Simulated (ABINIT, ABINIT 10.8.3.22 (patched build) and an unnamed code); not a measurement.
# Do two plane-wave codes agree on InP (F-43m)?

Wanted: a cross-check of GW on InP (F-43m) between programs and kinds of potentials.

Main program and level: ABINIT 10.8.3.22 (patched build) and the unnamed code; PBE and many-body steps on it, plane waves.

Report form: the programs' logs are mostly left out.

The database entry behind the starting cell differs from later determinations by our own check (0.1 to 0.3 % short, probably kX units), so it need not match the best structure at ambient conditions.

### 1. The structure

The structure is cubic, space group F-43m (No. 216). The conventional cell has a = 5.861 Å, b = 5.861 Å, c = 5.861 Å, α = 90.00°, β = 90.00°, γ = 90.00°. Nearest to In lie 4 P at 2.54 Å. Nearest to P lie 4 In at 2.54 Å. Farther neighbours are not listed.

The cell and positions come from the Crystallography Open Database and are kept as given unless a step says otherwise.

### 2. Empty states on the mesh, 4×4×4 mesh, 98 bands

This step: ABINIT 10.8.3.22 (patched build); DFT, PBE, plane waves, norm-conserving pseudopotentials.

The sums over transitions need many empty states on a uniform mesh; this step solves for them.

Contents of run.abi:

```
acell 3*1.0 Angstrom
rprim 
  -0.000000000000 2.930500000000 2.930500000000
  2.930500000000 -0.000000000000 2.930500000000
  2.930500000000 2.930500000000 -0.000000000000
ntypat 2
znucl 49 15
natom 2
typat 1 2
xred 
  0.000000000000 0.000000000000 0.000000000000
  0.250000000000 0.250000000000 0.250000000000
pp_dirpath "pseudos"
pseudos "In.upf, P.upf"
ecut 31
ngkpt 4 4 4
nshiftk 1
shiftk 0 0 0
kptopt 1
chksymbreak 0
iscf -2
irdden 1
istwfk *1
nband 98
nbdbuf 8
tolwfr 1e-09
nstep 60
prtvol 0
indata_prefix "in"
outdata_prefix "out"
tmpdata_prefix "tmp"
```

Started as:

```sh
> abinit run.abi > log
```

Numbers from this step:

```yaml
gap: 0.7094 eV
k_of_the_valence_top: 0, 0, 0
k_of_the_conduction_bottom: 0, 0, 0
least_direct_gap: 0.7094 eV
k_points_computed: 8
lowest_point_of_the_top_converged_band_above_the_valence_top: 68.9618 eV
```

On this mesh the gap is 0.709 eV.

The density comes from a self-consistent run that is not shown.

### 3. Screening, 4×4×4 mesh, 42 bands, screening to 114.3 eV

The RPA dielectric matrix is built and inverted for each q.

This step: RPA screening on PBE, plane waves, norm-conserving pseudopotentials.

Changes to run.abi since step 2:

```diff
@@ -20,10 +20,11 @@
 chksymbreak 0
-iscf -2
-irdden 1
 istwfk *1
-nband 98
-nbdbuf 8
-tolwfr 1e-09
-nstep 60
-prtvol 0
+occopt 1
+irdwfk 1
+optdriver 3
+nband 42
+ecuteps 4.2
+inclvkb 2
+awtr 1
+symchi 1
 indata_prefix "in"
```

Started as:

```sh
> abinit run.abi > log
```

Numbers from this step:

```
ε∞ with local fields, on this mesh, along the program's q direction : 42.98
the same without local fields                                       : 45.52
plasma frequency                                                    : 22.21 eV
plane waves in the screening matrix                                 : 137
```

Local fields lower ε∞ by 6 %. On a Γ-centred mesh this coarse the value itself is usually too large, while a short band sum pulls it down.

### 4. ABINIT, norm-conserving, Godby-Needs plasmon pole

The self-energy is evaluated for the states that the input lists, and the levels follow from it, in one-shot runs by the linearised quasiparticle equation.

This step: G0W0 on PBE, plane waves, norm-conserving pseudopotentials.

Changes to run.abi since step 3:

```diff
@@ -23,8 +23,15 @@
 irdwfk 1
-optdriver 3
+optdriver 4
 nband 42
+gwcalctyp 0
+ecutsigx 31
+symsigma 1
+nkptgw 1
+kptgw 
+  0.0000000000 0.0000000000 0.0000000000
+bdgw 
+  7 13
 ecuteps 4.2
-inclvkb 2
-awtr 1
-symchi 1
+irdscr 1
+ppmodel 1
 indata_prefix "in"
```

Started as:

```sh
> abinit run.abi > log
```

This step gave:

```yaml
g0w0_gap_on_the_points_computed: 1.021 eV
starting_gap_on_the_mesh: 0.7094 eV
k_of_the_valence_top: 0, 0, 0
k_of_the_conduction_bottom: 0, 0, 0
z_at_the_valence_top: 0.773
z_at_the_conduction_bottom: 0.787
least_direct_g0w0_gap_on_the_computed_points: 1.021 eV
```

The gap on the mesh goes from 0.71 eV to 1.02 eV, a correction of +0.31 eV.

### 5. The unnamed code, norm-conserving, Godby-Needs plasmon pole

This step: unnamed code; G0W0 on PBE, plane waves, norm-conserving pseudopotentials.

G0W0 replaces the xc potential by the self-energy, built once from these orbitals. Only a window of levels is corrected, while the sums run over the empty bands that the input names.

Contents of input.yaml:

```yaml
crystal:
  lattice:
    - [0.0, 2.9305, 2.9305]
    - [2.9305, 0.0, 2.9305]
    - [2.9305, 2.9305, 0.0]
  atoms:
    - { symbol: In, position: [0.0, 0.0, 0.0] }
    - { symbol: P, position: [0.25, 0.25, 0.25] }
kpoints:
  mp_grid: { grid: [4, 4, 4] }
hamiltonian:
  xc: pbe
  pseudopotentials: { kind: nc, accuracy: standard }
scf:
  occupations: { method: fixed }
gw:
  n_empty_bands: 33
  ecut_chi: 114.29
  qp_bands: [v2, c2]
  qp_kpoints: [[0.0, 0.0, 0.0]]
  screening: { model: godby_needs }
  pair_densities: pseudo
  plasmon_pole_fit_frequency: 22.2058
basis:
  ecutwfc: 843.55
```

Started as:

```sh
> dft run input.yaml --threads 1 --pin off --max-ram 1382MiB --backend cpu --events-out ev --progress --plain --runs-dir out
```

It took 8.9 s on 1 thread; peak memory 0.3 GiB.

Numbers from this step:

```
G0W0 gap on the points computed : 0.9708 eV
starting gap on the mesh        : 0.6980 eV
Z at the valence top            : 0.7685
Z at the conduction bottom      : 0.7853
k of the valence top            : 0, 0, 0
k of the conduction bottom      : 0, 0, 0
gap by the linearised equation  : 0.9714 eV
```

Against G0W0 in ABINIT (4×4×4 mesh, 42 bands, screening to 114.3 eV, Godby-Needs plasmon pole), the gap moves by −0.050 eV.

### 6. The unnamed code, PAW, contour deformation

This step: G0W0 on PBE, plane waves, PAW.

input.yaml, the sections that differ from step 5:

```yaml
hamiltonian:
  xc: pbe
gw:
  n_empty_bands: 33
  ecut_chi: 114.29
  qp_bands: [v2, c2]
  qp_kpoints: [[0.0, 0.0, 0.0]]
  screening: { model: contour_deformation }
# crystal, kpoints, scf: as in step 5
# basis: removed
```

It took 5.2 s on 1 thread; peak memory 0.28 GiB.

This step gave:

| Property | Result |
| --- | --- |
| G0W0 gap on the points computed | 1.219 eV |
| starting gap on the mesh | 0.7021 eV |
| Z at the valence top | 0.7356 |
| Z at the conduction bottom | 0.7552 |
| k of the valence top | 0, 0, 0 |
| k of the conduction bottom | 0, 0, 0 |
| gap by the linearised equation | 1.239 eV |

Against G0W0 in ABINIT (4×4×4 mesh, 42 bands, screening to 114.3 eV, Godby-Needs plasmon pole), the gap moves by +0.198 eV.

### 7. The unnamed code, norm-conserving, contour deformation

This step: G0W0 on PBE, plane waves, norm-conserving pseudopotentials.

Changes to input.yaml since step 6:

```diff
@@ -12,2 +12,3 @@
   xc: pbe
+  pseudopotentials: { kind: nc, accuracy: standard }
 scf:
@@ -20 +21,4 @@
   screening: { model: contour_deformation }
+  pair_densities: pseudo
+basis:
+  ecutwfc: 843.55
```

It took 10 s on 1 thread; peak memory 0.27 GiB.

Numbers from this step:

- G0W0 gap on the points computed: 0.9514 eV
- starting gap on the mesh: 0.6980 eV
- k of the valence top: 0, 0, 0
- k of the conduction bottom: 0, 0, 0
- gap by the linearised equation: 0.9550 eV

Against G0W0 in the unnamed code (4×4×4 mesh, 42 bands, screening to 114.29 eV, contour deformation), the gap moves by −0.268 eV.

### 8. The runs together

Times are wall times on the hardware named with each run, good to a factor of about two.

```
                                              run   mesh  bands  screening cutoff (eV)  DFT gap (eV)  gap on the mesh (eV)  direct (eV)  ε∞ used   time
ABINIT, norm-conserving, Godby-Needs plasmon pole  4×4×4     42                  114.3         0.709                 1.021        1.021    42.98      -
unnamed code, norm-conserving, Godby-Needs plasmon pole  4×4×4     42                 114.29         0.698                 0.971            -    44.63  8.9 s
                unnamed, PAW, contour deformation  4×4×4     42                 114.29         0.702                 1.219            -    43.99  5.2 s
    unnamed, norm-conserving, contour deformation  4×4×4     42                 114.29         0.698                 0.951            -    44.63   10 s
```

### 9. Outcome

```json
{
 "ABINIT, norm-conserving, Godby-Needs plasmon pole": "1.021 eV",
 "unnamed code, norm-conserving, Godby-Needs plasmon pole": "0.971 eV",
 "unnamed code, PAW, contour deformation": "1.219 eV",
 "unnamed code, norm-conserving, contour deformation": "0.951 eV",
 "known limits": "not at the basis limit; exchange with frozen shells missing; mesh may overstate the screening; no spin-orbit coupling; coarse k mesh"
}
```

unnamed code, norm-conserving, Godby-Needs plasmon pole lies −0.050 eV from ABINIT, norm-conserving, Godby-Needs plasmon pole; the starts differ by −0.011 eV and the shifts by −0.039 eV. The unnamed code, PAW, contour deformation lies +0.198 eV from ABINIT, norm-conserving, Godby-Needs plasmon pole; the starts differ by −0.007 eV and the shifts by +0.205 eV. The unnamed code solves the quasiparticle equation for its root while ABINIT linearises it; linearised, the unnamed code gives 1.239 eV, +0.218 eV from ABINIT. The unnamed code, norm-conserving, contour deformation lies −0.070 eV from ABINIT, norm-conserving, Godby-Needs plasmon pole; the starts differ by −0.011 eV and the shifts by −0.058 eV. Rows with PAW differ in potentials and in the treatment of core-valence exchange; only pairs with norm-conserving files and the same frequency model test the programs themselves. The unnamed code builds its density on the GW mesh itself and its time holds the whole chain; ABINIT read a density from a denser mesh. Bands and cutoff are finite, so the gap is not at the basis limit. The miss can reach some tenths of an eV and take either sign; the mesh is an error of its own. In the G0W0 runs levels were corrected at 1 k point alone, so a gap called «on the mesh» is the least over those, and an edge elsewhere would be missed. The 4×4×4 mesh is coarse for this cell (its supercell is 17 Å along the shortest edge). The RPA ε∞ on it, from the PBE start, is 44.63; such meshes misread the long-range screening, most where the gap is narrow. The norm-conserving file of at least one element keeps a d shell over frozen s and p shells of the same row. Exchange with those shells is missing from the self-energy, an error of 0.3 to 0.9 eV in cases checked, whose sign depends on which edge lies on those atoms. The RPA ε∞ on this mesh reaches over 25; with a narrow direct gap a coarse mesh can overstate it, and the correction is then too small. The many-body steps are scalar-relativistic: spin-orbit coupling is not in them.

[Paths, hosts, dates, memory and timing lines, banners, echoed tables and standing remarks are left out of the program output.]

[Logs are printed without paths, hosts, clocks, repeated set-up lines and the standing remarks that a program may print on its own settings, such as how far it seeks lower states.]

[Runs of the session that timed out or met a known fault of the program may be left out.]

[Hosts, paths, dates, database ids (printed as entryN), source tags and the programs' standing remarks are cut or masked in the printed files.]

[G0W0 gaps are taken among the corrected bands and points alone; a level outside them can change the order at an edge.]

[Where the unnamed code stands beside ABINIT at settings called matched, ABINIT's density can come from a denser mesh and the files from another edition; pairs whose starting gaps differed by over 0.03 eV were left out, so agreement reads better than it is.]
